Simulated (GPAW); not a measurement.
**Core-hole calculation of the O K edge in Ca3GeO (Pm-3m)**

Aim: the near-edge shape at the O K edge of Ca3GeO (Pm-3m), and what the core hole does to it.

Program: GPAW 26.7.0. Level of theory: X-ray absorption from dipole matrix elements to empty bands, plane-wave PAW LDA. Results are calculated unless marked as measured.

Report form: the programs' logs are mostly left out.

### Step 1. Set-up

Symmetry: Pm-3m, No. 221, cubic system. The conventional cell has a = 4.728 Å, b = 4.728 Å, c = 4.728 Å, α = 90.00°, β = 90.00°, γ = 90.00°. Ge has 12 Ca at 3.34 Å nearest. Nearest to Ca lie 2 O at 2.36 Å. Nearest to O lie 6 Ca at 2.36 Å. Farther neighbours and most contacts between anions are not listed.

Structure file:

```cif
data_structure
_symmetry_space_group_name_H-M 'Pm-3m'
_symmetry_Int_Tables_number 221
_cell_length_a 4.7280
_cell_length_b 4.7280
_cell_length_c 4.7280
_cell_angle_alpha 90.000
_cell_angle_beta 90.000
_cell_angle_gamma 90.000
_cell_volume 105.69
loop_
_atom_site_label
_atom_site_type_symbol
_atom_site_symmetry_multiplicity
_atom_site_Wyckoff_symbol
_atom_site_fract_x
_atom_site_fract_y
_atom_site_fract_z
_atom_site_occupancy
Ge1 Ge 1 a 0.00000 0.00000 0.00000 1
Ca1 Ca 3 c 0.50000 0.00000 0.50000 1
O1 O 1 b 0.50000 0.50000 0.50000 1
```

### Step 2. Ground state of the crystal

A plain self-consistent run shows whether there is a gap, which decides the set-up of the core-hole run.

scf.py

```python
import numpy as np
from ase import Atoms
from ase.parallel import parprint, paropen
from gpaw import GPAW, PW, FermiDirac, Mixer, MixerDif, setup_paths
from gpaw.test import gen
setup_paths.insert(0, '.')
gen('O', name='nch1s', xcname='LDA', corehole=(1, 0, 0), write_xml=True)
from gpaw.mpi import world
world.barrier()

atoms = Atoms('GeCa3O',
    cell=[[4.728, 0, 0],
     [0, 4.728, 0],
     [0, 0, 4.728]],
    scaled_positions=[[0, 0, 0],
     [0.5, 0, 0.5],
     [0, 0.5, 0.5],
     [0.5, 0.5, 0],
     [0.5, 0.5, 0.5]],
    pbc=True)
atoms.calc = calc = GPAW(legacy_gpaw=True, mode=PW(500), xc='LDA', setups={4: 'nch1s'},
    kpts={'size': (5, 5, 5), 'gamma': True}, occupations=FermiDirac(0.05),
    charge=0, mixer=Mixer(0.1, 5, 50), maxiter=150,
    convergence={'density': 0.0001}, txt='scf.txt')
energy = atoms.get_potential_energy() + calc.get_reference_energy()
ef = calc.get_fermi_level()
out = dict(energy=energy, fermi=ef, forces=atoms.get_forces().tolist())
parprint(f'all-electron energy {energy:.4f} eV, Fermi level {ef:.4f} eV')
ev = np.array([[calc.get_eigenvalues(k, s) for k in range(len(calc.get_ibz_k_points()))] for s in range(calc.get_number_of_spins())])
out['homo'], out['lumo'], out['counts'] = ev[ev < ef].max(), ev[ev > ef].min(), sorted(set((ev < ef).sum((0, 2)).tolist()))
out['filled'] = (ev[:, 0] < ef).sum(1).tolist()
import json
with paropen('out.json', 'w') as f:
    json.dump(out, f)
```

Command:

```
$ OMP_NUM_THREADS=1 mpirun -n 4 gpaw python scf.py
```

The job ended after 6.1 s (4 MPI ranks of Arm Neoverse V2, shared host; peak memory 0.18 GiB; 24 s of CPU time).

The mesh shows no gap, so the system is treated as a metal and the core electron is put at the Fermi level (neutral cell).

### Step 3. Spectrum without a core hole, O atom 5

This cheap baseline ignores the attraction of the hole: it shows the absorber's empty states as they are in the ground state. The data set with a hole of occupation 0 only carries the core orbital.

The absorber has 6 Ca at 2.36 Å (octahedral, site symmetry m-3m).

xas.py

```python
import numpy as np
from ase import Atoms
from ase.parallel import parprint, paropen
from gpaw import GPAW, PW, FermiDirac, Mixer, MixerDif, setup_paths
from gpaw.test import gen
setup_paths.insert(0, '.')
gen('O', name='nch1s', xcname='LDA', corehole=(1, 0, 0), write_xml=True)
from gpaw.mpi import world
world.barrier()

atoms = Atoms('GeCa3O',
    cell=[[4.728, 0, 0],
     [0, 4.728, 0],
     [0, 0, 4.728]],
    scaled_positions=[[0, 0, 0],
     [0.5, 0, 0.5],
     [0, 0.5, 0.5],
     [0.5, 0.5, 0],
     [0.5, 0.5, 0.5]],
    pbc=True)
atoms.calc = calc = GPAW(legacy_gpaw=True, mode=PW(500), xc='LDA', setups={4: 'nch1s'},
    kpts={'size': (7, 7, 7), 'gamma': True}, occupations=FermiDirac(0.1),
    charge=0, mixer=Mixer(0.1, 5, 50), maxiter=150,
    convergence={'density': 0.0001}, txt='scf.txt')
energy = atoms.get_potential_energy() + calc.get_reference_energy()
ef = calc.get_fermi_level()
out = dict(energy=energy, fermi=ef, forces=atoms.get_forces().tolist())
parprint(f'all-electron energy {energy:.4f} eV, Fermi level {ef:.4f} eV')
ev = np.array([[calc.get_eigenvalues(k, s) for k in range(len(calc.get_ibz_k_points()))] for s in range(calc.get_number_of_spins())])
out['homo'], out['lumo'], out['counts'] = ev[ev < ef].max(), ev[ev > ef].min(), sorted(set((ev < ef).sum((0, 2)).tolist()))
out['filled'] = (ev[:, 0] < ef).sum(1).tolist()

from ase.units import Ha
from gpaw.xas import dipole_matrix_elements
nb = int(calc.get_number_of_electrons() / 2) + 66
top, nb = nb, nb + 8 + nb // 12
nscf = calc.fixed_density(kpts={'size': (7, 7, 7), 'gamma': True}, nbands=nb,
    convergence={'bands': top, 'eigenstates': 1e-5}, maxiter=60, txt='nscf.txt')
cell = atoms.cell.array
ops = [cell.T @ U.T @ np.linalg.inv(cell.T) for U in nscf.wfs.kd.symmetry.op_scc]
E = np.arange(-25, 34, 0.1)
fwhm = np.interp(E, [4, 25], [0.9, 3.5])
Y, X, zero, highest = 0, 0, 1e9, 1e9
for spin in range(nscf.get_number_of_spins()):
    wfs = nscf.wfs
    A = dipole_matrix_elements(wfs.setups[4])
    eps = np.zeros((wfs.kd.nibzkpts, nb))
    d = np.zeros((3, A.shape[1], wfs.kd.nibzkpts, nb), complex)
    for kpt in wfs.kpt_u:
        if kpt.s == spin and 4 in kpt.P_ani:
            eps[kpt.k] = kpt.eps_n * Ha
            d[:, :, kpt.k] = (kpt.weight * wfs.nspins / 2) ** 0.5 * np.inner(A, kpt.P_ani[4])
    world.sum(eps)
    world.sum(d)
    T = np.einsum('amkn,bmkn->abkn', d, d.conj()).real
    T = sum(np.einsum('ai,ijkn,bj->abkn', R, T, R) for R in ops) / len(ops)
    empty = eps > ef
    zero, highest = min(zero, eps[empty].min()), min(highest, eps[:, top - 1].min())
    lines = [(eps, T, empty)] if spin == 0 else lines + [(eps, T, empty)]
for eps, T, empty in lines:
    f = np.einsum('aakn->akn', T).reshape(3, -1)
    x = eps.ravel() - zero
    w = np.interp(x, E, fwhm) / 2.35482
    g = np.exp(-0.5 * ((E[:, None] - x) / w) ** 2) / (w * (2 * np.pi) ** 0.5)
    Y = Y + (f * empty.ravel()) @ g.T
    X = X + (f * ~empty.ravel()) @ g.T
out.update(E=E.round(2).tolist(), xas=Y.tolist(), xes=X.tolist(), zero=zero, valid=highest - zero, nk=len(eps), nb=nb)
for i in range(0, len(E), 10):
    parprint(f'{E[i]:7.2f}', *(f'{v:10.3e}' for v in Y[:, i]))
import json
with paropen('out.json', 'w') as f:
    json.dump(out, f)
```

Command:

```
$ OMP_NUM_THREADS=1 mpirun -n 4 gpaw python xas.py
```

Wall time 23 s (4 MPI ranks); peak memory 0.26 GiB.

The O K spectrum, O atom 5, no core hole (energy from the lowest empty level; intensity scaled to a mean of 1 over the first 20 eV):

| E (eV) | intensity |
| --- | --- |
| -2.0 | 0.00 |
| -1.0 | 0.00 |
| 0.0 | 0.01 |
| 1.0 | 0.69 |
| 2.0 | 1.49 |
| 3.0 | 1.10 |
| 4.0 | 0.82 |
| 5.0 | 2.50 |
| 6.0 | 2.53 |
| 7.0 | 1.29 |
| 8.0 | 1.63 |
| 9.0 | 0.74 |
| 10.0 | 0.39 |
| 11.0 | 0.45 |
| 12.0 | 0.54 |
| 13.0 | 0.69 |
| 14.0 | 0.85 |
| 15.0 | 0.94 |
| 16.0 | 0.84 |
| 17.0 | 0.69 |
| 18.0 | 0.66 |
| 19.0 | 0.69 |
| 20.0 | 0.72 |
| 21.0 | 0.82 |
| 22.0 | 0.90 |
| 23.0 | 0.91 |
| 24.0 | 0.92 |
| 25.0 | 0.93 |
| 26.0 | 0.90 |

Main maxima below 24 eV (height): 1.8 eV (1.56), 5.5 eV (3.00), 8.0 eV (1.63) and 14.9 eV (0.94). A K edge sees empty p states on the absorber.

The same matrix elements for filled bands give the O K emission of O atom 5 (ground-state approximation; energy from the lowest empty level, largest value 1):

| E (eV) | emission |
| --- | --- |
| -24.00 | 0.00 |
| -23.25 | 0.00 |
| -22.50 | 0.00 |
| -21.75 | 0.00 |
| -21.00 | 0.00 |
| -20.25 | 0.00 |
| -19.50 | 0.00 |
| -18.75 | 0.00 |
| -18.00 | 0.00 |
| -17.25 | 0.00 |
| -16.50 | 0.00 |
| -15.75 | 0.00 |
| -15.00 | 0.00 |
| -14.25 | 0.00 |
| -13.50 | 0.00 |
| -12.75 | 0.00 |
| -12.00 | 0.00 |
| -11.25 | 0.00 |
| -10.50 | 0.00 |
| -9.75 | 0.00 |
| -9.00 | 0.00 |
| -8.25 | 0.00 |
| -7.50 | 0.00 |
| -6.75 | 0.00 |
| -6.00 | 0.23 |
| -5.25 | 0.93 |
| -4.50 | 0.72 |
| -3.75 | 0.06 |
| -3.00 | 0.01 |
| -2.25 | 0.03 |
| -1.50 | 0.02 |
| -0.75 | 0.01 |
| 0.00 | 0.00 |
| 0.75 | 0.00 |
| 1.50 | 0.00 |
| 2.25 | 0.00 |
| 3.00 | 0.00 |

Emission maxima: -5.0 eV (1.00).

### Step 4. Reference energy of the supercell

The photon energy needs a difference of total energies, so the cell and mesh of the coming hole run are first run without a hole.

scf.py: that of step 2 with these lines changed.

```diff
@@ -10,14 +10,19 @@
 
-atoms = Atoms('GeCa3O',
-    cell=[[4.728, 0, 0],
-     [0, 4.728, 0],
-     [0, 0, 4.728]],
+atoms = Atoms('Ge2Ca6O2',
+    cell=[[4.728, 0, 4.728],
+     [0, 4.728, 4.728],
+     [-4.728, 0, 4.728]],
     scaled_positions=[[0, 0, 0],
      [0.5, 0, 0.5],
+     [0.5, 0, 0],
+     [0, 0, 0.5],
+     [0, 0.5, 0],
+     [0.5, 0.5, 0.5],
      [0, 0.5, 0.5],
      [0.5, 0.5, 0],
-     [0.5, 0.5, 0.5]],
+     [0.25, 0.5, 0.75],
+     [0.75, 0.5, 0.25]],
     pbc=True)
-atoms.calc = calc = GPAW(legacy_gpaw=True, mode=PW(500), xc='LDA', setups={4: 'nch1s'},
-    kpts={'size': (5, 5, 5), 'gamma': True}, occupations=FermiDirac(0.05),
+atoms.calc = calc = GPAW(legacy_gpaw=True, mode=PW(500), xc='LDA', setups={8: 'nch1s'},
+    kpts={'size': (5, 5, 5), 'gamma': True}, occupations=FermiDirac(0.1),
     charge=0, mixer=Mixer(0.1, 5, 50), maxiter=150,
```

Command:

```
$ OMP_NUM_THREADS=1 mpirun -n 4 gpaw python scf.py
```

The job ended after 29 s (4 MPI ranks; peak memory 0.23 GiB).

Reference energy: -228942.082 eV with the cores included.

### Step 5. Spectrum with XCH, O atom 5

The holes are 6.7 Å apart. In GPAW the data set carries the hole's charge, so charge=0 means a charged cell and charge=-1 a neutral one. The excited electron is kept in the cell, where it fills the lowest empty states and screens the hole. After the field has converged, empty bands are computed with the density fixed and the dipole matrix elements are summed.

xas.py: that of step 3 with these lines changed.

```diff
@@ -6,3 +6,3 @@
 setup_paths.insert(0, '.')
-gen('O', name='nch1s', xcname='LDA', corehole=(1, 0, 0), write_xml=True)
+gen('O', name='fch1s', xcname='LDA', corehole=(1, 0, 1), write_xml=True)
 from gpaw.mpi import world
@@ -10,15 +10,20 @@
 
-atoms = Atoms('GeCa3O',
-    cell=[[4.728, 0, 0],
-     [0, 4.728, 0],
-     [0, 0, 4.728]],
+atoms = Atoms('Ge2Ca6O2',
+    cell=[[4.728, 0, 4.728],
+     [0, 4.728, 4.728],
+     [-4.728, 0, 4.728]],
     scaled_positions=[[0, 0, 0],
      [0.5, 0, 0.5],
+     [0.5, 0, 0],
+     [0, 0, 0.5],
+     [0, 0.5, 0],
+     [0.5, 0.5, 0.5],
      [0, 0.5, 0.5],
      [0.5, 0.5, 0],
-     [0.5, 0.5, 0.5]],
+     [0.25, 0.5, 0.75],
+     [0.75, 0.5, 0.25]],
     pbc=True)
-atoms.calc = calc = GPAW(legacy_gpaw=True, mode=PW(500), xc='LDA', setups={4: 'nch1s'},
-    kpts={'size': (7, 7, 7), 'gamma': True}, occupations=FermiDirac(0.1),
-    charge=0, mixer=Mixer(0.1, 5, 50), maxiter=150,
+atoms.calc = calc = GPAW(legacy_gpaw=True, mode=PW(500), xc='LDA', setups={8: 'fch1s'},
+    kpts={'size': (5, 5, 5), 'gamma': True}, occupations=FermiDirac(0.1),
+    charge=-1, mixer=Mixer(0.1, 5, 50), maxiter=150,
     convergence={'density': 0.0001}, txt='scf.txt')
@@ -34,3 +39,3 @@
 from gpaw.xas import dipole_matrix_elements
-nb = int(calc.get_number_of_electrons() / 2) + 66
+nb = int(calc.get_number_of_electrons() / 2) + 128
 top, nb = nb, nb + 8 + nb // 12
@@ -40,3 +45,3 @@
 ops = [cell.T @ U.T @ np.linalg.inv(cell.T) for U in nscf.wfs.kd.symmetry.op_scc]
-E = np.arange(-25, 34, 0.1)
+E = np.arange(-6, 34, 0.1)
 fwhm = np.interp(E, [4, 25], [0.9, 3.5])
@@ -45,3 +50,3 @@
     wfs = nscf.wfs
-    A = dipole_matrix_elements(wfs.setups[4])
+    A = dipole_matrix_elements(wfs.setups[8])
     eps = np.zeros((wfs.kd.nibzkpts, nb))
@@ -49,5 +54,5 @@
     for kpt in wfs.kpt_u:
-        if kpt.s == spin and 4 in kpt.P_ani:
+        if kpt.s == spin and 8 in kpt.P_ani:
             eps[kpt.k] = kpt.eps_n * Ha
-            d[:, :, kpt.k] = (kpt.weight * wfs.nspins / 2) ** 0.5 * np.inner(A, kpt.P_ani[4])
+            d[:, :, kpt.k] = (kpt.weight * wfs.nspins / 2) ** 0.5 * np.inner(A, kpt.P_ani[8])
     world.sum(eps)
```

Command:

```
$ OMP_NUM_THREADS=1 mpirun -n 4 gpaw python xas.py
```

Elapsed: 3.1 min, on 4 MPI ranks; peak memory 0.42 GiB; 12 min of CPU time.

The O K spectrum, O atom 5, excited-electron core hole (neutral cell) (energy from the lowest empty level; intensity scaled to a mean of 1 over the first 20 eV):

| E (eV) | intensity |
| --- | --- |
| -2.0 | 0.00 |
| -1.5 | 0.00 |
| -1.0 | 0.00 |
| -0.5 | 0.09 |
| 0.0 | 0.67 |
| 0.5 | 1.70 |
| 1.0 | 1.91 |
| 1.5 | 1.53 |
| 2.0 | 1.23 |
| 2.5 | 0.84 |
| 3.0 | 1.07 |
| 3.5 | 2.20 |
| 4.0 | 2.90 |
| 4.5 | 2.38 |
| 5.0 | 1.81 |
| 5.5 | 0.96 |
| 6.0 | 0.65 |
| 6.5 | 1.01 |
| 7.0 | 1.18 |
| 7.5 | 0.84 |
| 8.0 | 0.45 |
| 8.5 | 0.28 |
| 9.0 | 0.29 |
| 9.5 | 0.37 |
| 10.0 | 0.46 |
| 10.5 | 0.52 |
| 11.0 | 0.59 |
| 11.5 | 0.65 |
| 12.0 | 0.71 |
| 12.5 | 0.79 |
| 13.0 | 0.89 |
| 13.5 | 0.98 |
| 14.0 | 1.01 |
| 14.5 | 0.99 |
| 15.0 | 0.92 |
| 15.5 | 0.85 |
| 16.0 | 0.78 |
| 16.5 | 0.74 |
| 17.0 | 0.72 |
| 17.5 | 0.71 |
| 18.0 | 0.72 |
| 18.5 | 0.75 |
| 19.0 | 0.81 |
| 19.5 | 0.89 |
| 20.0 | 0.98 |
| 20.5 | 1.05 |
| 21.0 | 1.08 |
| 21.5 | 1.08 |
| 22.0 | 1.07 |
| 22.5 | 1.05 |
| 23.0 | 1.04 |
| 23.5 | 1.01 |
| 24.0 | 0.98 |
| 24.5 | 0.94 |
| 25.0 | 0.90 |
| 25.5 | 0.87 |
| 26.0 | 0.86 |
| 26.5 | 0.85 |
| 27.0 | 0.84 |

Main maxima below 24 eV (height): 0.8 eV (1.95), 4.0 eV (2.90), 6.9 eV (1.19), 14.0 eV (1.01) and 21.3 eV (1.09). 

The total-energy difference is 535.37 eV. One term is added: -8.83 eV, since the hole is spin-paired here and a spin-polarised one costs that much less in the free atom (computed apart). The photon energy is then 526.54 eV. The functional leaves an error in such absolute values: in the free atom LDA prices this hole 4.1 eV below PBE (computed apart), and PBE is itself good to a few eV.

### Step 6. Reference energy of the cell

The cell changes for the next run, so it gets a reference energy of its own.

scf.py: that of step 4 with these lines changed.

```diff
@@ -10,18 +10,13 @@
 
-atoms = Atoms('Ge2Ca6O2',
-    cell=[[4.728, 0, 4.728],
-     [0, 4.728, 4.728],
-     [-4.728, 0, 4.728]],
+atoms = Atoms('GeCa3O',
+    cell=[[4.728, 0, 0],
+     [0, 4.728, 0],
+     [0, 0, 4.728]],
     scaled_positions=[[0, 0, 0],
      [0.5, 0, 0.5],
-     [0.5, 0, 0],
-     [0, 0, 0.5],
-     [0, 0.5, 0],
-     [0.5, 0.5, 0.5],
      [0, 0.5, 0.5],
      [0.5, 0.5, 0],
-     [0.25, 0.5, 0.75],
-     [0.75, 0.5, 0.25]],
+     [0.5, 0.5, 0.5]],
     pbc=True)
-atoms.calc = calc = GPAW(legacy_gpaw=True, mode=PW(500), xc='LDA', setups={8: 'nch1s'},
+atoms.calc = calc = GPAW(legacy_gpaw=True, mode=PW(500), xc='LDA', setups={4: 'nch1s'},
     kpts={'size': (5, 5, 5), 'gamma': True}, occupations=FermiDirac(0.1),
```

Command:

```
$ OMP_NUM_THREADS=1 mpirun -n 4 gpaw python scf.py
```

Wall time 5.8 s (4 MPI ranks); peak memory 0.17 GiB.

Reference energy: -114471.018 eV with the cores included.

### Step 7. Spectrum with XCH, O atom 5

A smaller cell brings the holes closer; here they are 4.7 Å apart.

Changed against the first core-hole run: supercell atoms from 10 to 5.

xas.py: that of step 5 with these lines changed.

```diff
@@ -10,18 +10,13 @@
 
-atoms = Atoms('Ge2Ca6O2',
-    cell=[[4.728, 0, 4.728],
-     [0, 4.728, 4.728],
-     [-4.728, 0, 4.728]],
+atoms = Atoms('GeCa3O',
+    cell=[[4.728, 0, 0],
+     [0, 4.728, 0],
+     [0, 0, 4.728]],
     scaled_positions=[[0, 0, 0],
      [0.5, 0, 0.5],
-     [0.5, 0, 0],
-     [0, 0, 0.5],
-     [0, 0.5, 0],
-     [0.5, 0.5, 0.5],
      [0, 0.5, 0.5],
      [0.5, 0.5, 0],
-     [0.25, 0.5, 0.75],
-     [0.75, 0.5, 0.25]],
+     [0.5, 0.5, 0.5]],
     pbc=True)
-atoms.calc = calc = GPAW(legacy_gpaw=True, mode=PW(500), xc='LDA', setups={8: 'fch1s'},
+atoms.calc = calc = GPAW(legacy_gpaw=True, mode=PW(500), xc='LDA', setups={4: 'fch1s'},
     kpts={'size': (5, 5, 5), 'gamma': True}, occupations=FermiDirac(0.1),
@@ -39,3 +34,3 @@
 from gpaw.xas import dipole_matrix_elements
-nb = int(calc.get_number_of_electrons() / 2) + 128
+nb = int(calc.get_number_of_electrons() / 2) + 66
 top, nb = nb, nb + 8 + nb // 12
@@ -50,3 +45,3 @@
     wfs = nscf.wfs
-    A = dipole_matrix_elements(wfs.setups[8])
+    A = dipole_matrix_elements(wfs.setups[4])
     eps = np.zeros((wfs.kd.nibzkpts, nb))
@@ -54,5 +49,5 @@
     for kpt in wfs.kpt_u:
-        if kpt.s == spin and 8 in kpt.P_ani:
+        if kpt.s == spin and 4 in kpt.P_ani:
             eps[kpt.k] = kpt.eps_n * Ha
-            d[:, :, kpt.k] = (kpt.weight * wfs.nspins / 2) ** 0.5 * np.inner(A, kpt.P_ani[8])
+            d[:, :, kpt.k] = (kpt.weight * wfs.nspins / 2) ** 0.5 * np.inner(A, kpt.P_ani[4])
     world.sum(eps)
```

Command:

```
$ OMP_NUM_THREADS=1 mpirun -n 4 gpaw python xas.py
```

Elapsed: 24 s, on 4 MPI ranks; peak memory 0.24 GiB; 95 s of CPU time.

| E (eV) | first run | this run |
| --- | --- | --- |
| -2.0 | 0.00 | 0.00 |
| -1.0 | 0.00 | 0.01 |
| 0.0 | 0.67 | 1.01 |
| 1.0 | 1.91 | 1.50 |
| 2.0 | 1.23 | 0.83 |
| 3.0 | 1.07 | 1.78 |
| 4.0 | 2.90 | 3.79 |
| 5.0 | 1.81 | 0.45 |
| 6.0 | 0.65 | 0.72 |
| 7.0 | 1.18 | 0.99 |
| 8.0 | 0.45 | 0.32 |
| 9.0 | 0.29 | 0.33 |
| 10.0 | 0.46 | 0.46 |
| 11.0 | 0.59 | 0.68 |
| 12.0 | 0.71 | 0.94 |
| 13.0 | 0.89 | 1.08 |
| 14.0 | 1.01 | 0.95 |
| 15.0 | 0.92 | 0.80 |
| 16.0 | 0.78 | 0.71 |
| 17.0 | 0.72 | 0.73 |
| 18.0 | 0.72 | 0.78 |
| 19.0 | 0.81 | 0.90 |
| 20.0 | 0.98 | 1.06 |
| 21.0 | 1.08 | 1.10 |
| 22.0 | 1.07 | 1.03 |
| 23.0 | 1.04 | 0.98 |
| 24.0 | 0.98 | 0.93 |
| 25.0 | 0.90 | 0.87 |

Against the first run the r.m.s. difference is 33 %. The highest intensity below 16 eV goes from 4.0 eV (2.90) to 3.8 eV (4.07).

The photon energy of the zero moves by +0.10 eV.

### Step 8. Reference energy of the supercell

The cell and mesh change for the next run, so it gets a reference energy of its own.

scf.py: that of step 6 with these lines changed.

```diff
@@ -10,14 +10,19 @@
 
-atoms = Atoms('GeCa3O',
-    cell=[[4.728, 0, 0],
-     [0, 4.728, 0],
-     [0, 0, 4.728]],
+atoms = Atoms('Ge2Ca6O2',
+    cell=[[4.728, 0, 4.728],
+     [0, 4.728, 4.728],
+     [-4.728, 0, 4.728]],
     scaled_positions=[[0, 0, 0],
      [0.5, 0, 0.5],
+     [0.5, 0, 0],
+     [0, 0, 0.5],
+     [0, 0.5, 0],
+     [0.5, 0.5, 0.5],
      [0, 0.5, 0.5],
      [0.5, 0.5, 0],
-     [0.5, 0.5, 0.5]],
+     [0.25, 0.5, 0.75],
+     [0.75, 0.5, 0.25]],
     pbc=True)
-atoms.calc = calc = GPAW(legacy_gpaw=True, mode=PW(500), xc='LDA', setups={4: 'nch1s'},
-    kpts={'size': (5, 5, 5), 'gamma': True}, occupations=FermiDirac(0.1),
+atoms.calc = calc = GPAW(legacy_gpaw=True, mode=PW(500), xc='LDA', setups={8: 'nch1s'},
+    kpts={'size': (1, 1, 1), 'gamma': True}, occupations=FermiDirac(0.1),
     charge=0, mixer=Mixer(0.1, 5, 50), maxiter=150,
```

Command:

```
$ OMP_NUM_THREADS=1 mpirun -n 4 gpaw python scf.py
```

Run time: 4.3 s. Hardware: 4 MPI ranks; peak memory 0.19 GiB; 17 s of CPU time.

The run finished; it serves as a test, and its numbers are not taken as the result.

[end of part 1 of 2]

[Logs are printed without paths, hosts, clocks, repeated set-up lines and the standing remarks that a program may print on its own settings, such as how far it seeks lower states.]

[Hosts, paths, dates, database ids (printed as entryN), source tags and the programs' standing remarks are cut or masked in the printed files.]

[Lists of maxima count a maximum above −3 eV only where it reaches 4 % of the highest in the window and stands out from its surroundings by 2 % of it (1.5 % where it reaches 55 %); shoulders and weaker maxima are passed over, and of the rest the first, up to two pre-edge ones and the few strongest are named.]
